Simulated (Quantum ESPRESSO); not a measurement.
# Angle-resolved view of monolayer ZrF4, part 3 of 6

Aim: the bands that angle-resolved photoemission would see on monolayer ZrF4, and the vacuum level.

Quantum ESPRESSO 7.5; DFT, PBEsol, plane waves, ultrasoft GBRV pseudopotentials, scalar-relativistic.

So far, gap on the k-mesh (eV): step 2 (the crystal that the slab is cut from) 4.43.

### 4. Self-consistent run

The self-consistent run comes first.

Input file scf.in:

```
&control
  calculation = 'scf'
  prefix = 'pes'
  outdir = './tmp'
  pseudo_dir = './pp'
  tprnfor = .true.
/
&system
  ibrav = 0
  nat = 5
  ntyp = 2
  ecutwfc = 40.0
  ecutrho = 200.0
  occupations = 'smearing'
  nbnd = 29
  smearing = 'fd'
  degauss = 0.00147
/
&electrons
  conv_thr = 3e-08
  mixing_beta = 0.3
  electron_maxstep = 120
  mixing_mode = 'local-TF'
/
ATOMIC_SPECIES
F 18.9984 f_pbesol_v1.4.uspp.F.UPF
Zr 91.2240 zr_pbesol_v1.uspp.F.UPF
CELL_PARAMETERS angstrom
 4.153598960 0.000000000 0.000000000
 0.000000000 4.153598960 0.000000000
 0.000000000 0.000000000 18.891422900
ATOMIC_POSITIONS crystal
F 0.000000000 0.000000000 0.601149600
Zr 0.000000000 0.000000000 0.500000000
F 0.000000000 0.500000000 0.500000000
F 0.500000000 0.000000000 0.500000000
F 0.000000000 0.000000000 0.398850400
K_POINTS automatic
6 6 1 0 0 0
```

Command:

```console
> OMP_NUM_THREADS=1 mpirun -n 4 pw.x -nk 4 -in scf.in > scf.out
```

What it wrote:

```text
[banner, memory and clock lines left out]
Program PWSCF v.7.5 starts

          URL

     Message from routine setup:
     using ibrav=0 with symmetry is DISCOURAGED, use correct ibrav instead

     G-vector sticks info

     bravais-lattice index     =            0
     lattice parameter (alat)  =       7.8492  a.u.
     unit-cell volume          =    2199.4313 (a.u.)^3
     number of atoms/cell      =            5
     number of atomic types    =            2
     number of electrons       =        40.00
     number of Kohn-Sham states=           29
     kinetic-energy cutoff     =      40.0000  Ry
     charge density cutoff     =     200.0000  Ry
     scf convergence threshold =      3.0E-08
     mixing beta               =       0.3000
     number of iterations used =            8  local-TF  mixing
     Exchange-correlation= SLA  PW   PSX  PSC
                           (   1   4  10   8   0   0   0)

     celldm(1)=   7.849164  celldm(2)=   0.000000  celldm(3)=   0.000000
     celldm(4)=   0.000000  celldm(5)=   0.000000  celldm(6)=   0.000000

     crystal axes: (cart. coord. in units of alat)
               a(1) = (   1.000000   0.000000   0.000000 )
               a(2) = (   0.000000   1.000000   0.000000 )
               a(3) = (   0.000000   0.000000   4.548206 )

     reciprocal axes: (cart. coord. in units 2 pi/alat)
               b(1) = (  1.000000  0.000000  0.000000 )
               b(2) = (  0.000000  1.000000  0.000000 )
               b(3) = (  0.000000  0.000000  0.219867 )

     PseudoPot. # 1 for F  read from file:
     ./pp/f_pbesol_v1.4.uspp.F.UPF
     Pseudo is Ultrasoft, Zval =  7.0
     Generated by new atomic code, or converted to UPF format
     Using radial grid of  799 points,  4 beta functions with:
                l(1) =   0
                l(2) =   0
                l(3) =   1
                l(4) =   1
     Q(r) pseudized with  8 coefficients,  rinner =    0.950   0.950   0.950

     PseudoPot. # 2 for Zr read from file:
     ./pp/zr_pbesol_v1.uspp.F.UPF
     Pseudo is Ultrasoft + core correction, Zval = 12.0
     Generated by new atomic code, or converted to UPF format
     Using radial grid of  887 points,  6 beta functions with:
                l(1) =   0
                l(2) =   0
                l(3) =   1
                l(4) =   1
                l(5) =   2
                l(6) =   2
     Q(r) pseudized with  6 coefficients,  rinner =    1.200   1.200   1.200
                                                       1.200   1.200

     atomic species   valence    mass     pseudopotential
     F                 7.00    18.99840     F ( 1.00)
     Zr               12.00    91.22400     Zr( 1.00)

     16 Sym. Ops., with inversion, found

   Cartesian axes

     site n.     atom                  positions (alat units)
         1        F      tau(   1) = (   0.0000000   0.0000000   2.7341521  )
         2        Zr     tau(   2) = (   0.0000000   0.0000000   2.2741029  )
         3        F      tau(   3) = (   0.0000000   0.5000000   2.2741029  )
         4        F      tau(   4) = (   0.5000000   0.0000000   2.2741029  )
         5        F      tau(   5) = (   0.0000000   0.0000000   1.8140537  )

     number of k points=    10  Fermi-Dirac smearing, width (Ry)=  0.0015
                       cart. coord. in units 2pi/alat
        k(    1) = (   0.0000000   0.0000000   0.0000000), wk =   0.0555556
        k(    2) = (   0.0000000   0.1666667   0.0000000), wk =   0.2222222
        k(    3) = (   0.0000000   0.3333333   0.0000000), wk =   0.2222222
        k(    4) = (   0.0000000  -0.5000000   0.0000000), wk =   0.1111111
        k(    5) = (   0.1666667   0.1666667   0.0000000), wk =   0.2222222
        k(    6) = (   0.1666667   0.3333333   0.0000000), wk =   0.4444444
        k(    7) = (   0.1666667  -0.5000000   0.0000000), wk =   0.2222222
        k(    8) = (   0.3333333   0.3333333   0.0000000), wk =   0.2222222
        k(    9) = (   0.3333333  -0.5000000   0.0000000), wk =   0.2222222
        k(   10) = (  -0.5000000  -0.5000000   0.0000000), wk =   0.0555556

     Dense  grid:   105157 G-vectors     FFT dimensions: (  36,  36, 162)

     Smooth grid:    75087 G-vectors     FFT dimensions: (  32,  32, 144)

     Initial potential from superposition of free atoms

     starting charge      39.9980, renormalised to      40.0000

     negative rho (up, down):  6.496E-02 0.000E+00
     Starting wfcs are   29 randomized atomic wfcs

     per-process dynamical memory:    76.6 Mb

     Self-consistent Calculation

     iteration #  1     ecut=    40.00 Ry     beta= 0.30
     Davidson diagonalization with overlap
     ethr =  1.00E-02,  avg # of iterations =  7.0

     negative rho (up, down):  6.462E-02 0.000E+00

     total energy              =    -293.92922445 Ry
     estimated scf accuracy    <       0.90056196 Ry

     iteration #  2     ecut=    40.00 Ry     beta= 0.30
     Davidson diagonalization with overlap
     ethr =  2.25E-03,  avg # of iterations =  1.0

     negative rho (up, down):  6.556E-02 0.000E+00

     total energy              =    -293.81187688 Ry
     estimated scf accuracy    <       0.37731614 Ry

     iteration #  3     ecut=    40.00 Ry     beta= 0.30
     Davidson diagonalization with overlap
     ethr =  9.43E-04,  avg # of iterations =  2.6

     negative rho (up, down):  6.820E-02 0.000E+00

     total energy              =    -293.86461339 Ry
     estimated scf accuracy    <       0.03315358 Ry

     iteration #  4     ecut=    40.00 Ry     beta= 0.30
     Davidson diagonalization with overlap
     ethr =  8.29E-05,  avg # of iterations =  6.1

     negative rho (up, down):  7.210E-02 0.000E+00

     total energy              =    -293.86372911 Ry
     estimated scf accuracy    <       0.01034075 Ry

     iteration #  5     ecut=    40.00 Ry     beta= 0.30
     Davidson diagonalization with overlap
     ethr =  2.59E-05,  avg # of iterations =  3.0

     negative rho (up, down):  7.695E-02 0.000E+00

     total energy              =    -293.86433367 Ry
     estimated scf accuracy    <       0.00172535 Ry

     iteration #  6     ecut=    40.00 Ry     beta= 0.30
     Davidson diagonalization with overlap
     ethr =  4.31E-06,  avg # of iterations =  5.5

     negative rho (up, down):  7.788E-02 0.000E+00

     total energy              =    -293.86431204 Ry
     estimated scf accuracy    <       0.00040575 Ry

     iteration #  7     ecut=    40.00 Ry     beta= 0.30
     Davidson diagonalization with overlap
     ethr =  1.01E-06,  avg # of iterations =  2.3

     negative rho (up, down):  7.540E-02 0.000E+00

     total energy              =    -293.86422828 Ry
     estimated scf accuracy    <       0.00027856 Ry

     iteration #  8     ecut=    40.00 Ry     beta= 0.30
     Davidson diagonalization with overlap
     ethr =  6.96E-07,  avg # of iterations =  4.9

     negative rho (up, down):  7.493E-02 0.000E+00

     total energy              =    -293.86427150 Ry
     estimated scf accuracy    <       0.00016626 Ry

     iteration #  9     ecut=    40.00 Ry     beta= 0.30
     Davidson diagonalization with overlap
     ethr =  4.16E-07,  avg # of iterations =  1.0

     negative rho (up, down):  7.260E-02 0.000E+00

     total energy              =    -293.86417109 Ry
     estimated scf accuracy    <       0.00011243 Ry

     iteration # 10     ecut=    40.00 Ry     beta= 0.30
     Davidson diagonalization with overlap
     ethr =  2.81E-07,  avg # of iterations =  4.8

     negative rho (up, down):  7.097E-02 0.000E+00

     total energy              =    -293.86414680 Ry
     estimated scf accuracy    <       0.00002836 Ry

     iteration # 11     ecut=    40.00 Ry     beta= 0.30
     Davidson diagonalization with overlap
     ethr =  7.09E-08,  avg # of iterations =  5.0

     negative rho (up, down):  7.039E-02 0.000E+00

     total energy              =    -293.86414032 Ry
     estimated scf accuracy    <       0.00000487 Ry

     iteration # 12     ecut=    40.00 Ry     beta= 0.30
     Davidson diagonalization with overlap
     ethr =  1.22E-08,  avg # of iterations =  2.8

     negative rho (up, down):  6.956E-02 0.000E+00

     total energy              =    -293.86413232 Ry
     estimated scf accuracy    <       0.00000186 Ry

     iteration # 13     ecut=    40.00 Ry     beta= 0.30
     Davidson diagonalization with overlap
     ethr =  4.64E-09,  avg # of iterations =  4.4

     negative rho (up, down):  6.950E-02 0.000E+00

     total energy              =    -293.86413232 Ry
     estimated scf accuracy    <       0.00000042 Ry

     iteration # 14     ecut=    40.00 Ry     beta= 0.30
     Davidson diagonalization with overlap
     ethr =  1.06E-09,  avg # of iterations =  2.0

     negative rho (up, down):  6.946E-02 0.000E+00

     total energy              =    -293.86413254 Ry
     estimated scf accuracy    <       0.00000014 Ry

     iteration # 15     ecut=    40.00 Ry     beta= 0.30
     Davidson diagonalization with overlap
     ethr =  3.46E-10,  avg # of iterations =  2.0

     negative rho (up, down):  6.947E-02 0.000E+00

     End of self-consistent calculation

          k = 0.0000 0.0000 0.0000 (  9343 PWs)   bands (ev):

   -54.3119 -33.0622 -32.5412 -32.5412 -29.2125 -29.1754 -26.9600 -25.5646
   -10.7167 -10.7167 -10.2717 -10.1110 -10.1110  -9.9558  -9.6257  -8.6375
    -8.6375  -7.9531  -7.9531  -7.6094  -3.0329  -1.3713  -1.3713  -0.5228
    -0.3402   1.8398   1.9823   2.7510   3.3689

          k = 0.0000 0.1667 0.0000 (  9350 PWs)   bands (ev):

   -54.3104 -33.0607 -32.7638 -32.5398 -29.1936 -28.8294 -26.9589 -25.5638
   -11.2680 -10.7114 -10.4107 -10.2288 -10.2145 -10.0565  -9.6038  -8.6328
    -8.4402  -7.9958  -7.9523  -7.6069  -2.7508  -1.3605  -1.1778  -0.2585
     0.2456   2.0823   2.2508   2.9882   3.6072

          k = 0.0000 0.3333 0.0000 (  9364 PWs)   bands (ev):

   -54.3076 -33.1220 -33.0577 -32.5368 -29.1910 -28.1710 -26.9568 -25.5622
   -12.3289 -10.7250 -10.6897 -10.4589 -10.3104 -10.0971  -9.5867  -8.6232
    -8.1749  -8.0713  -7.9499  -7.6033  -2.1820  -1.3386  -0.7610   0.1058
     1.4779   2.8058   3.0574   3.6756   4.3236

          k = 0.0000-0.5000 0.0000 (  9424 PWs)   bands (ev):

   -54.3061 -33.2734 -33.0562 -32.5353 -29.1899 -27.8590 -26.9558 -25.5614
   -12.8256 -10.8657 -10.6269 -10.6189 -10.3482 -10.1012  -9.5814  -8.6185
    -8.1065  -8.0764  -7.9484  -7.6026  -1.8923  -1.3275  -0.5376   0.2837
     2.3283   3.5030   3.8210   3.8485   4.2006

          k = 0.1667 0.1667 0.0000 (  9381 PWs)   bands (ev):

   -54.3090 -33.0592 -32.7632 -32.7613 -28.8421 -28.8161 -26.9579 -25.5630
   -11.3065 -11.2215 -10.5967 -10.4564 -10.2465 -10.0347  -9.5804  -8.4507
    -8.4233  -7.9986  -7.9911  -7.6045  -2.4891  -1.1761  -1.1573   0.4259
     0.4556   2.3177   2.4828   3.2160   3.8405

          k = 0.1667 0.3333 0.0000 (  9392 PWs)   bands (ev):

   -54.3061 -33.1204 -33.0562 -32.7592 -28.8273 -28.1702 -26.9558 -25.5614
[...]
1.7114   3.0158   3.2093   3.8783   4.5348

          k = 0.1667-0.5000 0.0000 (  9408 PWs)   bands (ev):

[...]
2.5660   3.7383   3.8538   3.9587   4.4540

          k = 0.3333 0.3333 0.0000 (  9413 PWs)   bands (ev):

[...]
-12.4465 -12.1894 -11.3407 -10.7296 -10.6670  -9.7249  -9.5414  -8.1746
    -8.1573  -8.0696  -8.0619  -7.5984  -1.4689  -0.7339  -0.7124   2.2602
     2.3171   3.6042   3.6298   4.5156   5.1006

          k = 0.3333-0.5000 0.0000 (  9420 PWs)   bands (ev):

   -54.3018 -33.2685 -33.1156 -33.0518 -28.1680 -27.8570 -26.9528 -25.5590
   -12.8535 -12.2760 -11.4930 -10.8450 -10.6919  -9.6499  -9.5353  -8.1629
    -8.1000  -8.0671  -8.0634  -7.5981  -1.2175  -0.7100  -0.4956   2.5907
     3.3074   3.9683   4.1804   4.3346   5.2002

          k =-0.5000-0.5000 0.0000 (  9392 PWs)   bands (ev):

   -54.3004 -33.2669 -33.2669 -33.0503 -27.8563 -27.8563 -26.9518 -25.5582
   -12.9707 -12.6541 -11.6517 -10.8381 -10.8381  -9.5483  -9.5292  -8.0976
    -8.0976  -8.0639  -8.0639  -7.5981  -0.9805  -0.4807  -0.4807   3.2763
     4.1611   4.2800   4.4141   4.8136   4.8136

     the Fermi energy is    -5.8333 ev

!    total energy              =    -293.86413254 Ry
     estimated scf accuracy    <       0.00000002 Ry
     smearing contrib. (-TS)   =       0.00000000 Ry
     internal energy E=F+TS    =    -293.86413254 Ry

     The total energy is F=E-TS. E is the sum of the following terms:
     one-electron contribution =   -1376.59334264 Ry
     hartree contribution      =     692.67835148 Ry
     xc contribution           =     -54.44997347 Ry
     ewald contribution        =     444.50083209 Ry

     convergence has been achieved in  15 iterations

     negative rho (up, down):  6.947E-02 0.000E+00

     Forces acting on atoms (cartesian axes, Ry/au):

     atom    1 type  1   force =     0.00000000    0.00000000    0.00039244
     atom    2 type  2   force =     0.00000000    0.00000000    0.00000000
     atom    3 type  1   force =     0.00000000    0.00000000    0.00000000
     atom    4 type  1   force =     0.00000000    0.00000000    0.00000000
     atom    5 type  1   force =     0.00000000    0.00000000   -0.00039244

     Total force =     0.000555     Total SCF correction =     0.000273
     SCF correction compared to forces is large: reduce conv_thr to get better values

     XML data file, charge density, pseudopotentials, collected wavefunctions

                                        0.00s GPU  (     215 calls)
```

Wall time 26 s (4 MPI ranks of Arm Neoverse V1, shared host); 1.7 min of CPU time.

Numbers from this step:

| Quantity | Value |
| --- | --- |
| free energy | -3998.2252 eV |
| Fermi energy | -5.833 eV |

### 5. Planar potential and vacuum level

pp.x writes the bare plus Hartree potential and average.x takes its planar mean, whose flat part in the vacuum is the vacuum level.

Input file pp.in:

```
&inputpp
  prefix = 'pes'
  outdir = './tmp'
  filplot = 'v.dat'
  plot_num = 11
/
```

Input file average.in:

```
1
v.dat
1.0
400
3
3.779
```

Command:

```console
> OMP_NUM_THREADS=1 pp.x -in pp.in > pp.out
> OMP_NUM_THREADS=1 average.x < average.in > average.out
```

What it wrote:

```text
[banner, memory and clock lines left out]
Program POST-PROC v.7.5 starts

          URL

     ./tmp/pes.save/

     IMPORTANT: XC functional enforced from input :
     Exchange-correlation= PBESOL
                           (   1   4  10   8   0   0   0)
     Any further DFT definition will be discarded
     Please, verify this is what you really want

     G-vector sticks info

     negative rho (up, down):  6.947E-02 0.000E+00

     Calling punch_plot, plot_num =  11
     Writing data to file  v.dat
     Message from routine chdens:
     namelist plot not found or invalid, exiting
```

The job ended after 1.9 s (1 MPI rank).

This step gave:

| Quantity | Value |
| --- | --- |
| ionisation potential, upper face | 10.45 eV |
| upper vacuum level less the lowest empty level (Kohn–Sham affinity) | 5.881 eV |
| ionisation potential, lower face | 10.45 eV |

From the valence-band maximum. Planar mean, electrostatic potential against z:

| z (Å) | planar mean, electrostatic potential (eV) |
| --- | --- |
| 0 | 10.4 |
| 1 | 10.4 |
| 2 | 10.4 |
| 3 | 10.4 |
| 4 | 10.4 |
| 5 | 10.4 |
| 6 | 10.4 |
| 7 | 9.12 |
| 8 | 6.60 |
| 9 | -6.23 |
| 10 | -2.69 |
| 11 | 6.18 |
| 12 | 9.64 |
| 13 | 10.4 |
| 14 | 10.4 |
| 15 | 10.4 |
| 16 | 10.4 |
| 17 | 10.4 |
| 18 | 10.4 |

[end of part 3 of 6]

[Logs are printed without paths, hosts, clocks, repeated set-up lines and the standing remarks that a program may print on its own settings, such as how far it seeks lower states.]

[Hosts, paths, dates, database ids (printed as entryN), source tags and the programs' standing remarks are cut or masked in the printed files.]

[Maps of the electrostatic potential energy from the unnamed code leave out the sawtooth potential of an applied field or a dipole correction, so their vacuum need not be flat; work functions include it.]
